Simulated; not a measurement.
# Zn_S (+2) in a 54-atom cell of ZnS (F-43m)

Wanted: the geometry of Zn_S at charge +2 in ZnS (F-43m), and the states that it brings. We take a cell of 54 host atoms with 1 S taken out and 1 Zn put in.

Calculated with an electronic-structure code; plane-wave PAW DFT, r2SCAN; relaxation and single points of a defect supercell at fixed charge in a uniform background.

### Step 1. The structure

The cell holds 54 atoms: 28 Zn and 26 S. Its edges and angles: a = 11.435 Å, b = 11.435 Å, c = 11.435 Å, α = 60.0°, β = 60.0°, γ = 60.0°. It derives from ZnS (space group F-43m). Nearest the centre at fractional (0.250, 0.583, 0.583): Zn10 at 0.00 Å, Zn35 at 2.33 Å, Zn17 at 2.33 Å, Zn29 at 2.33 Å, Zn33 at 2.33 Å, S16 at 3.81 Å, S12 at 3.81 Å, S52 at 3.81 Å. The cell carries charge +2.

The host's dielectric constants go in as inputs: 6.09 for the electrons alone, 9.21 with the ions, computed on the host (DFPT, PBEsol, on the r2SCAN cell), and a cell off the functional's own equilibrium shifts the ionic part.

The cell's shortest repeat is 11.4 Å.

### Step 2. Relaxation, r2SCAN

Random displacements of about 0.05 Å break the site symmetry at the start, so that the relaxation can reach a distorted minimum if there is one. Forces are taken at one point at (¼, ¼, ¼). The cell holds 2 electrons fewer than the neutral one, with a uniform background that keeps it neutral on the whole.

File qp2.relax/input.yaml:

```yaml
crystal:
  lattice:
    - [0.0, 8.08548368, 8.08548368]
    - [8.08548368, 0.0, 8.08548368]
    - [8.08548368, 8.08548368, 0.0]
  atoms:
    - { symbol: Zn, position: [0.0, 0.0, 0.0] }
    - { symbol: S, position: [0.25, 0.25, 0.25] }
    - { symbol: Zn, position: [0.0, 0.0, 0.33333333] }
    - { symbol: S, position: [0.25, 0.25, 0.58333333] }
    - { symbol: Zn, position: [0.0, 0.0, 0.66666667] }
    - { symbol: S, position: [0.25, 0.25, 0.91666667] }
    - { symbol: Zn, position: [0.0, 0.33333333, 0.0] }
    - { symbol: S, position: [0.25, 0.58333333, 0.25] }
    - { symbol: Zn, position: [0.0, 0.33333333, 0.33333333] }
    - { symbol: Zn, position: [0.25, 0.58333333, 0.58333333] }
    - { symbol: Zn, position: [0.0, 0.33333333, 0.66666667] }
    - { symbol: S, position: [0.25, 0.58333333, 0.91666667] }
    - { symbol: Zn, position: [0.0, 0.66666667, 0.0] }
    - { symbol: S, position: [0.25, 0.91666667, 0.25] }
    - { symbol: Zn, position: [0.0, 0.66666667, 0.33333333] }
    - { symbol: S, position: [0.25, 0.91666667, 0.58333333] }
    - { symbol: Zn, position: [0.0, 0.66666667, 0.66666667] }
    - { symbol: S, position: [0.25, 0.91666667, 0.91666667] }
    - { symbol: Zn, position: [0.33333333, 0.0, 0.0] }
    - { symbol: S, position: [0.58333333, 0.25, 0.25] }
    - { symbol: Zn, position: [0.33333333, 0.0, 0.33333333] }
    - { symbol: S, position: [0.58333333, 0.25, 0.58333333] }
    - { symbol: Zn, position: [0.33333333, 0.0, 0.66666667] }
    - { symbol: S, position: [0.58333333, 0.25, 0.91666667] }
    - { symbol: Zn, position: [0.33333333, 0.33333333, 0.0] }
    - { symbol: S, position: [0.58333333, 0.58333333, 0.25] }
    - { symbol: Zn, position: [0.33333333, 0.33333333, 0.33333333] }
    - { symbol: S, position: [0.58333333, 0.58333333, 0.58333333] }
    - { symbol: Zn, position: [0.33333333, 0.33333333, 0.66666667] }
    - { symbol: S, position: [0.58333333, 0.58333333, 0.91666667] }
    - { symbol: Zn, position: [0.33333333, 0.66666667, 0.0] }
    - { symbol: S, position: [0.58333333, 0.91666667, 0.25] }
    - { symbol: Zn, position: [0.33333333, 0.66666667, 0.33333333] }
    - { symbol: S, position: [0.58333333, 0.91666667, 0.58333333] }
    - { symbol: Zn, position: [0.33333333, 0.66666667, 0.66666667] }
    - { symbol: S, position: [0.58333333, 0.91666667, 0.91666667] }
    - { symbol: Zn, position: [0.66666667, 0.0, 0.0] }
    - { symbol: S, position: [0.91666667, 0.25, 0.25] }
    - { symbol: Zn, position: [0.66666667, 0.0, 0.33333333] }
    - { symbol: S, position: [0.91666667, 0.25, 0.58333333] }
    - { symbol: Zn, position: [0.66666667, 0.0, 0.66666667] }
    - { symbol: S, position: [0.91666667, 0.25, 0.91666667] }
    - { symbol: Zn, position: [0.66666667, 0.33333333, 0.0] }
    - { symbol: S, position: [0.91666667, 0.58333333, 0.25] }
    - { symbol: Zn, position: [0.66666667, 0.33333333, 0.33333333] }
    - { symbol: S, position: [0.91666667, 0.58333333, 0.58333333] }
    - { symbol: Zn, position: [0.66666667, 0.33333333, 0.66666667] }
    - { symbol: S, position: [0.91666667, 0.58333333, 0.91666667] }
    - { symbol: Zn, position: [0.66666667, 0.66666667, 0.0] }
    - { symbol: S, position: [0.91666667, 0.91666667, 0.25] }
    - { symbol: Zn, position: [0.66666667, 0.66666667, 0.33333333] }
    - { symbol: S, position: [0.91666667, 0.91666667, 0.58333333] }
    - { symbol: Zn, position: [0.66666667, 0.66666667, 0.66666667] }
    - { symbol: S, position: [0.91666667, 0.91666667, 0.91666667] }
  host:
    repeats: [3, 3, 3]
    atoms:
      - { symbol: Zn, position: [0.0, 0.0, 0.0] }
      - { symbol: S, position: [0.75, 0.75, 0.75] }
total_charge: 2
basis:
  ecutwfc: 500
  xc_grid: 2
hamiltonian:
  xc: r2scan
  pseudopotentials: { kind: paw, paw: { folder: soft_1 } }
kpoints:
  mp_grid: { grid: [1, 1, 1], shift: [0.25, 0.25, 0.25] }
scf:
  occupations: { method: fixed }
  max_iter: 80
output:
  forces: true
  charged_corrections:
    epsilon: 6.09
    static_epsilon: 9.21
    defect_position: [0.25, 0.583333, 0.583333]
relax:
  f_tol: 0.02
  max_steps: 80
  random_displacement: { amplitude: 0.05, seed: 5137 }
checkpoint:
  write: "../qp2.relax.run"
  compress: false
  write_wavefunctions: true
  write_every: 100000
```

Run with:

```sh
> dft run input.yaml --threads 4 --pin off --max-ram 15073MiB --backend cpu --events-out ev --progress --plain --runs-dir out
```

Numbers of over 12 decimals in the logs are rounded to 6 here.

Output:

```text
[... repeated set-up lines and file paths are left out, and long positions are rounded to six places ...]
Engine: dft, aarch64-unknown-linux-gnu
Pseudopotentials: kind: paw
Pseudopotential: Zn, paw, valence charge 12, recommended cutoff 500 eV (meta_gga), soft_1/Zn.paw
Pseudopotential: S, paw, valence charge 6, recommended cutoff 500 eV (meta_gga), soft_1/S.paw
Functional definition: r2SCAN
  parameter k0 = 0.174
  parameter k1 = 0.065
  parameter a1 = 4.9479
  exchange = r2scan_x(k0 = k0, k1 = k1, a1 = a1)
  correlation = r2scan_c
Crystal: 54 atoms, lattice volume = 1057.178 Å³
Basis set: ecut = 500 eV, 26813 PW (Γ), exchange–correlation on 180×180×180 points (8 copies of the dense FFT grid, shifted against one another)
Bands: 299, of which v1, the nominal top of the filled ones, is band 245 counted from 1 (244 counted from 0)
Symmetry: 1 space group operations
k-points: 1
Non-local potential: Zn, projectors of the file, l = 0: 2, l = 1: 2, l = 2: 3, l = 3: 1
Non-local potential: S, projectors of the file, l = 0: 2, l = 1: 2, l = 2: 1
PAW form: soft (Blöchl's): semilocal exchange-correlation on the pseudo side does not see the compensation charge
PAW frozen core: Zn, regenerated for the run's functional (the file was generated under x = pbe(κ = 0.804, μ = 0.219515), c = pbe(β = 0.066725))
PAW frozen core: S, regenerated for the run's functional (the file was generated under x = pbe(κ = 0.804, μ = 0.219515), c = pbe(β = 0.066725))
PAW one-centre angular grid: Zn, 590 points (default); XC on 160 Gauss nodes
PAW one-centre angular grid: S, 302 points (default); XC on 160 Gauss nodes
Initial density: superposition of atomic densities (chi_scale 0.1, normalization cell, long waves kept (reshape's long-wave potential 0.31 eV rms))
Initial wavefunctions: pseudopotential atomic-orbital guess
Functional: x = r2scan, c = r2scan; τ floored in thin density (d = 2e-4 eV/Å³)
SCF iter   1: F=—  HF=-116733.346990 eV  |F-HF|=—  |Δ(HF+E_count)|=         —  Δρ=6.77e-2  dr2=2.63e1  dr2_τ=3.46e-1  ethr=3.10e-3  ⟨swp⟩=5.0  Hψ=1090  notcnv=0  defer=51
preconditioner: auto → Resta (q_TF=auto, 2.400 Å⁻¹)  ε∞=5.4  [insulator: Δε(μ)=0.922 eV  Ē_g=12.073 eV  n_scr=258 (ndim 8)  ℏωp=25.3 eV  f_vac=0.000  ε∞_Penn≈5.4]
SCF iter   2: F=—  HF=-116728.435904 eV  |F-HF|=—  |Δ(HF+E_count)|=    4.91e0  Δρ=1.83e-2  dr2=3.19e0  dr2_τ=6.33e-2  ethr=3.10e-3  ⟨swp⟩=3.0  Hψ=552  notcnv=0  defer=51
SCF iter   3: F=—  HF=-116728.267597 eV  |F-HF|=—  |Δ(HF+E_count)|=   1.68e-1  Δρ=1.39e-2  dr2=1.57e0  dr2_τ=1.22e-2  ethr=6.51e-4  ⟨swp⟩=2.0  Hψ=549  notcnv=0  defer=51
SCF iter   4: F=—  HF=-116728.335421 eV  |F-HF|=—  |Δ(HF+E_count)|=   6.78e-2  Δρ=5.00e-3  dr2=1.62e-1  dr2_τ=1.70e-3  ethr=3.20e-4  ⟨swp⟩=2.0  Hψ=471  notcnv=0  defer=51
SCF iter   5: F=—  HF=-116728.374375 eV  |F-HF|=—  |Δ(HF+E_count)|=   3.90e-2  Δρ=1.85e-3  dr2=2.09e-2  dr2_τ=4.11e-4  ethr=3.31e-5  ⟨swp⟩=3.0  Hψ=550  notcnv=0  defer=52
SCF iter   6: F=—  HF=-116728.370060 eV  |F-HF|=—  |Δ(HF+E_count)|=   4.31e-3  Δρ=8.79e-4  dr2=4.32e-3  dr2_τ=5.24e-5  ethr=4.26e-6  ⟨swp⟩=3.0  Hψ=471  notcnv=0  defer=52
SCF iter   7: F=—  HF=-116728.370885 eV  |F-HF|=—  |Δ(HF+E_count)|=   8.25e-4  Δρ=2.58e-4  dr2=6.01e-4  dr2_τ=9.42e-6  ethr=8.82e-7  ⟨swp⟩=2.0  Hψ=470  notcnv=0  defer=52
SCF iter   8: F=—  HF=-116728.371253 eV  |F-HF|=—  |Δ(HF+E_count)|=   3.68e-4  Δρ=1.26e-4  dr2=7.39e-5  dr2_τ=1.88e-6  ethr=1.23e-7  ⟨swp⟩=2.0  Hψ=466  notcnv=0  defer=52
SCF iter   9: F=—  HF=-116728.371279 eV  |F-HF|=—  |Δ(HF+E_count)|=   2.53e-5  Δρ=6.27e-5  dr2=2.08e-5  dr2_τ=2.44e-7  ethr=1.51e-8  ⟨swp⟩=3.0  Hψ=471  notcnv=0  defer=52
SCF iter  10: F=-116728.371271 eV  HF=-116728.371271 eV  |F-HF|=8.04e-8  |Δ(HF+E_count)|=   7.25e-6  Δρ=1.80e-5  dr2=1.77e-6  dr2_τ=5.96e-8  ethr=2.04e-9  ⟨swp⟩=5.0  Hψ=1179  notcnv=0
SCF 1 converged in 10 iterations: F = -116728.371271 eV  dr2 = 1.77e-6
  greatest PAW one-centre occupation: 0.984 electrons in one spin orbital (limit 2), on the Zn atom at site 28 (counted from 0), in its partial waves of l = 2
relax step   1: F+E_penalty+E_count = -116728.37127138 eV  Δ(F+E_penalty+E_count) = +0.000e0 eV  max|allowed force component| = 1.788e0 eV/Å  Δτ_max = 0.0000 Å  (10 SCF iters, dr2 threshold 1.00e-5 eV, accepted)
[... the SCF cycles and remarks between the steps are left out from here to the last step ...]
relax step   2: F+E_penalty+E_count = -116729.73962382 eV  Δ(F+E_penalty+E_count) = -1.368e0 eV  max|allowed force component| = 1.044e0 eV/Å  Δτ_max = 0.1342 Å  (6 SCF iters, dr2 threshold 1.00e-4 eV, accepted)
relax step   3: F+E_penalty+E_count = -116730.51068932 eV  Δ(F+E_penalty+E_count) = -7.711e-1 eV  max|allowed force component| = 2.926e-1 eV/Å  Δτ_max = 0.2000 Å  (7 SCF iters, dr2 threshold 6.82e-5 eV, accepted)
relax step   4: F+E_penalty+E_count = -116730.61145523 eV  Δ(F+E_penalty+E_count) = -1.008e-1 eV  max|allowed force component| = 8.318e-2 eV/Å  Δτ_max = 0.1655 Å  (8 SCF iters, dr2 threshold 6.72e-6 eV, accepted)
relax step   5: F+E_penalty+E_count = -116730.62001670 eV  Δ(F+E_penalty+E_count) = -8.561e-3 eV  max|allowed force component| = 4.108e-2 eV/Å  Δτ_max = 0.0344 Å  (8 SCF iters, dr2 threshold 5.43e-7 eV, accepted)
SCF iter   1: F=—  HF=-116730.615948 eV  |F-HF|=—  |Δ(HF+E_count)|=         —  Δρ=5.20e-4  dr2=3.06e-3  dr2_τ=4.71e-3  ethr=5.35e-6  ⟨swp⟩=6.0  Hψ=688  notcnv=0  defer=52
SCF iter   2: F=—  HF=-116730.620691 eV  |F-HF|=—  |Δ(HF+E_count)|=   4.74e-3  Δρ=2.42e-4  dr2=3.21e-4  dr2_τ=1.42e-5  ethr=6.25e-7  ⟨swp⟩=3.0  Hψ=576  notcnv=0  defer=51
SCF iter   3: F=—  HF=-116730.620721 eV  |F-HF|=—  |Δ(HF+E_count)|=   3.01e-5  Δρ=1.02e-4  dr2=7.99e-5  dr2_τ=1.04e-6  ethr=6.55e-8  ⟨swp⟩=2.0  Hψ=457  notcnv=0  defer=51
SCF iter   4: F=—  HF=-116730.621382 eV  |F-HF|=—  |Δ(HF+E_count)|=   6.61e-4  Δρ=5.75e-5  dr2=2.49e-5  dr2_τ=2.13e-7  ethr=1.63e-8  ⟨swp⟩=2.0  Hψ=468  notcnv=0  defer=50
SCF iter   5: F=—  HF=-116730.621373 eV  |F-HF|=—  |Δ(HF+E_count)|=   8.43e-6  Δρ=1.34e-5  dr2=5.42e-6  dr2_τ=3.82e-8  ethr=5.09e-9  ⟨swp⟩=2.0  Hψ=452  notcnv=0  defer=50
SCF iter   6: F=—  HF=-116730.621373 eV  |F-HF|=—  |Δ(HF+E_count)|=   6.80e-7  Δρ=4.01e-6  dr2=2.32e-7  dr2_τ=5.46e-9  ethr=1.11e-9  ⟨swp⟩=2.0  Hψ=490  notcnv=0  defer=50
SCF iter   7: F=-116730.621373 eV  HF=-116730.621373 eV  |F-HF|=6.19e-8  |Δ(HF+E_count)|=   6.93e-8  Δρ=2.69e-6  dr2=4.72e-8  dr2_τ=1.78e-9  ethr=2.04e-11  ⟨swp⟩=5.0  Hψ=1210  notcnv=0
SCF 6 converged in 7 iterations: F = -116730.621373 eV  dr2 = 4.72e-8
relax step   6: F+E_penalty+E_count = -116730.62137268 eV  Δ(F+E_penalty+E_count) = -1.356e-3 eV  max|allowed force component| = 4.926e-3 eV/Å  Δτ_max = 0.0093 Å  (7 SCF iters, accepted)
NSCF: frozen V_eff on 1 k-points
the band table was solved once a step of the walk had ended and its energy, with any forces and stress, was formed, with the checks that follow a solve (1310 applications of the Hamiltonian). They found nothing against the state; [...]
iter 1 solved again at ethr=9.65e-12 eV; its pass at ethr=3.10e-3 eV (dr2=4.73e-8 eV) is discarded
SCF iter   1: F=—  HF=-116730.621373 eV  |F-HF|=—  |Δ(HF+E_count)|=         —  Δρ=2.69e-6  dr2=4.72e-8  dr2_τ=1.77e-9  ethr=9.65e-12  ⟨swp⟩=1.0  Hψ=830  notcnv=0
SCF iter   2: F=-116730.621373 eV  HF=-116730.621373 eV  |F-HF|=6.66e-9  |Δ(HF+E_count)|=   1.49e-8  Δρ=1.19e-6  dr2=1.16e-8  dr2_τ=2.58e-10  ethr=9.63e-12  ⟨swp⟩=5.0  Hψ=1011  notcnv=0
SCF 7 converged in 2 iterations: F = -116730.621373 eV  dr2 = 1.16e-8
NSCF: frozen V_eff on 1 k-points
the band table was solved once a step of the walk had ended and its energy, with any forces and stress, was formed, with the checks that follow a solve (915 applications of the Hamiltonian). They found nothing against the state; [...]
SCF converged after 2 iterations
Free energy (F): -116730.621373 eV
Harris-Foulkes:  -116730.621373 eV  (|F-HF|=6.66e-9)
Internal energy: -116730.621373 eV  (E = F + TS)
E sigma→0 (E₀):  -116730.621373 eV
Fermi energy:    5.540274 eV
--- Per-component energies (eV) ---
  E_band       = -42.442402
  E_kinetic    = 6825.479956
  E_local      = -63227.362770  (includes V_loc(G=0)·N_el)
  E_nonlocal   = 24015.468126
  E_hartree    = 24177.439730
  E_xc         = -4124.386140
  E_vxc        = -3730.091516  (∫ρ·V_xc dr)
  E_paw        = -69689.403146  (= ΣΔE_a)
  E_vpaw       = -12462.323747  (= ΣTr[D̂ρ^β])
  E_aug_tail   = 0.001985  (compensation charges beyond the density's cutoff)
  E_vtau       = 181.503176  (kinetic-family band-sum trace: ∫τ·v_τ [+ j·A + Jᵃ·Aᵃ] dr)
  E_ewald      = -34699.891907
  E_core_change = -7.967207  (= ΣΔE_core)
  E_smearing   = -0.000000  (= −TS)
  E_closure    = 0.000000  (closes the sum)
  E_deformation_potential = 23.837727  (in the stress; not in F)
  Σ components = -116730.621373   (vs F -116730.621373, Δ=0.00e0)
--- Forces (eV/Å), atoms counted from 1 ---
  atom   1  Zn    -0.00086053     0.00028078    -0.00007471
  atom   2  S     -0.00066171     0.00004780     0.00043580
  [... 7 atoms left out ...]
  atom  10  Zn    -0.00211240    -0.00212945    -0.00165256
  [... 1 atom left out ...]
  atom  12  S     -0.00251958    -0.00325154    -0.00074717
  [... 3 atoms left out ...]
  atom  16  S     -0.00247848    -0.00000018    -0.00302713
  atom  17  Zn    -0.00274256     0.00067405     0.00121998
  [... 10 atoms left out ...]
  atom  28  S     -0.00023146    -0.00251020    -0.00281974
  atom  29  Zn     0.00116605    -0.00267688     0.00022091
  [... 3 atoms left out ...]
  atom  33  Zn     0.00168050     0.00212978    -0.00333515
  [... 1 atom left out ...]
  atom  35  Zn     0.00494702     0.00428588     0.00470927
  [... 12 atoms left out ...]
  atom  48  S      0.00108928     0.00256531     0.00056693
  [... 3 atoms left out ...]
  atom  52  S      0.00045217     0.00114816     0.00256137
  [... 2 atoms left out ...]
  max |Σ_I F_I| component: 1.13e-3 eV/Å
--- Charged-cell corrections in eV (Makov–Payne, q = +2.000 e, ε = 9.210) ---
  F (periodic)     = -116730.621373  (uncorrected; the corrections below are reported, never added to it)
  E_corr1          = +0.886569  (monopole, q²α_M/2εL)
  F Makov-Payne    = -116729.734804  (F + E_corr1; no measured alignment; for a localised charge, not one spread in a band: unchecked)
  no potential alignment in this run, which stands beside a crystal: run the host's input off dft write-host-input, and read the two finished runs by dft place-levels (neither reads a slab, a wire or a sheet, whose cell leaves a vacuum)
--- Band table (eV) ---
  k-point 0: bands = ["-8.0567", "-7.6953", "-7.5469", "-7.5468", [... 291 left out ...] "12.7519", "12.9369", "12.9370", "12.9580"]
--- Relaxed structure (6 steps of the walk, 6 accepted, 0 SCFs on fresh bases) ---
  F+E_penalty+E_count = -116730.62137268 eV   max|allowed force component| = 4.926e-3 eV/Å
  atoms:
    - { symbol: Zn, position: [0.000236, 0.000248, 3.16043928314384e-5] }
    - { symbol: S, position: [0.250150, 0.250400, 0.250215] }
    [... 7 atoms left out ...]
    - { symbol: Zn, position: [0.249019, 0.581890, 0.581667] }
    [... 1 atom left out ...]
    - { symbol: S, position: [0.249068, 0.581911, 0.919652] }
    [... 3 atoms left out ...]
    - { symbol: S, position: [0.249083, 0.919834, 0.581722] }
    - { symbol: Zn, position: [-0.042558, 0.681058, 0.680869] }
    [... 10 atoms left out ...]
    - { symbol: S, position: [0.587001, 0.581914, 0.581725] }
    - { symbol: Zn, position: [0.348226, 0.290322, 0.680838] }
    [... 3 atoms left out ...]
    - { symbol: Zn, position: [0.348241, 0.681081, 0.290017] }
    [... 1 atom left out ...]
    - { symbol: Zn, position: [0.350190, 0.683015, 0.682842] }
    [... 12 atoms left out ...]
    - { symbol: S, position: [0.918131, 0.582239, 0.919198] }
    [... 3 atoms left out ...]
    - { symbol: S, position: [0.918147, 0.919393, 0.582034] }
    [... 2 atoms left out ...]
```

It took 3.1 min on 4 threads of Arm Neoverse V2, shared host; peak memory 2.8 GiB.

The steps of the relaxation:

```
step  energy less that of the first step (eV)  largest force component (eV/Å)
   1                                   0.0000                          1.7880
   2                                  -1.3684                          1.0442
   3                                  -2.1394                          0.2926
   4                                  -2.2402                          0.0832
   5                                  -2.2487                          0.0411
   6                                  -2.2501                          0.0049
```

The atoms that moved most (Å, from the sites as typed, ahead of the random displacement, the mean shift of all atoms taken out):

```
atom      dx      dy      dz  length
Zn35   0.262   0.262   0.262   0.453
Zn33  -0.235  -0.235   0.230   0.404
Zn17   0.230  -0.235  -0.235   0.404
Zn29  -0.235   0.230  -0.234   0.403
 Zn3  -0.011  -0.049  -0.011   0.051
 Zn7  -0.011  -0.011  -0.049   0.051
Zn45  -0.049  -0.011  -0.011   0.051
Zn47   0.008   0.045  -0.011   0.047
```

The largest force component ends at 0.0049 eV/Å, within the tolerance of 0.02 eV/Å. The energy fell by 2.25 eV, counted from the randomly displaced start.

Neighbours of Zn10 at the end:

```
atom  distance (Å)
Zn29         2.722
Zn17         2.723
Zn33         2.723
Zn35         2.833
  S8         3.786
 S46         3.787
  S4         3.787
 S14         3.822
 S52         3.822
 S26         3.822
 S48         3.822
  S6         3.822
 S22         3.822
 S16         3.865
 S12         3.865
 S28         3.865
```

(Continued in part 2 of 2.)

[Logs are printed without paths, hosts, clocks, repeated set-up lines and the standing remarks that a program may print on its own settings, such as how far it seeks lower states.]

[Hosts, paths, dates, database ids (printed as entryN), source tags and the programs' standing remarks are cut or masked in the printed files.]

[A defect's name tells the site on which it was built; relaxed atoms can leave that site.]

[For some hosts the program warned that the k-mesh of the response run may be too coarse for force constants and the static dielectric constant; such warnings are not shown here.]
